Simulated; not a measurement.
## Collinear magnetic orders of EuZn2As2: cost of one run

PBEsol with U = 6 eV on Eu f; plane-wave spin-polarised DFT, collinear, default PAW files, self-consistent single point. The cell holds 10 atoms.

The cell is doubled to 10 atoms to hold this order.

File input.yaml:

```yaml
crystal:
  lattice:
    - [4.2070070711, 0.0, 0.0]
    - [-4.207007071, 7.2867499948, 0.0]
    - [0.0, 0.0, 7.0875974526]
  atoms:
    - { symbol: Eu, position: [0.0, 0.0, 0.0], spin: 7.0 }
    - { symbol: Eu, position: [0.0, 0.5, 0.0], spin: -7.0 }
    - { symbol: Zn, position: [0.66666667, 0.166666665, 0.36750673] }
    - { symbol: Zn, position: [0.66666667, 0.666666665, 0.36750673] }
    - { symbol: Zn, position: [0.33333333, 0.333333335, 0.63249327] }
    - { symbol: Zn, position: [0.33333333, 0.833333335, 0.63249327] }
    - { symbol: As, position: [0.66666667, 0.166666665, 0.73305313] }
    - { symbol: As, position: [0.66666667, 0.666666665, 0.73305313] }
    - { symbol: As, position: [0.33333333, 0.333333335, 0.26694687] }
    - { symbol: As, position: [0.33333333, 0.833333335, 0.26694687] }
magnetization:
  spin_polarized: true
kpoints:
  mp_grid: { grid: [10, 5, 6] }
hamiltonian:
  xc: pbesol
  hubbard: { sites: [{ species: Eu, l: f, u_eff: 6.0 }] }
scf:
  occupations: { method: fermi_dirac, width: 0.15 }
  lower_state_search: "off"
checkpoint:
  write: ground.run
  compress: false
  write_wavefunctions: false
  write_every: 100000
```

On the command line:

```
$ dft run input.yaml --threads 4 --pin off --max-ram 8192MiB --backend cpu --events-out ev --progress --plain --runs-dir out
```

The cutoff in use is 420 eV. For reference, a run of the same kind (5 atoms, 72 k-points, 47 bands, 2,081 plane waves and two spins; 22 SCF cycles) took 34 s and 0.94 GiB on the same hardware.

Q: Estimate wall time and peak memory on 4 threads of Arm Neoverse V2, shared host.

A cutoff of 420 eV is a sphere of radius 10.5 Å⁻¹, so a cell of 217 Å³ holds about V·G³/6π² = 4,246 plane waves. Symmetry cuts the 10×5×6 mesh from 300 to 96 points. The run has 96 k-points, 94 bands, 4,205 plane waves and two spins. Taking the work of a cycle as k-points × spins × bands × plane waves, that is 5.4 times the reference, or 3 min at the reference's 22 cycles. The run needed 17 SCF cycles, which makes it about 2.3 min. One copy of the wavefunctions takes 1.1 GiB at 16 bytes a coefficient, against 0.21 GiB in the reference; grids, projectors and work arrays come on top. Measured: about 83 s, with a peak of 3 GiB. The run was quicker than this simple count says.

[Logs and program files are shortened in this print: banners, set-up blocks, solver, clock and traceback lines can be left out without a mark of their own.]

[Logs are printed without paths, hosts, clocks, repeated set-up lines and the standing remarks that a program may print on its own settings, such as how far it seeks lower states.]

[Hosts, paths, dates, database ids (printed as entryN), source tags and the programs' standing remarks are cut or masked in the printed files.]

[Where a cell is said to come from a database of computed structures, the database is the Materials Project.]
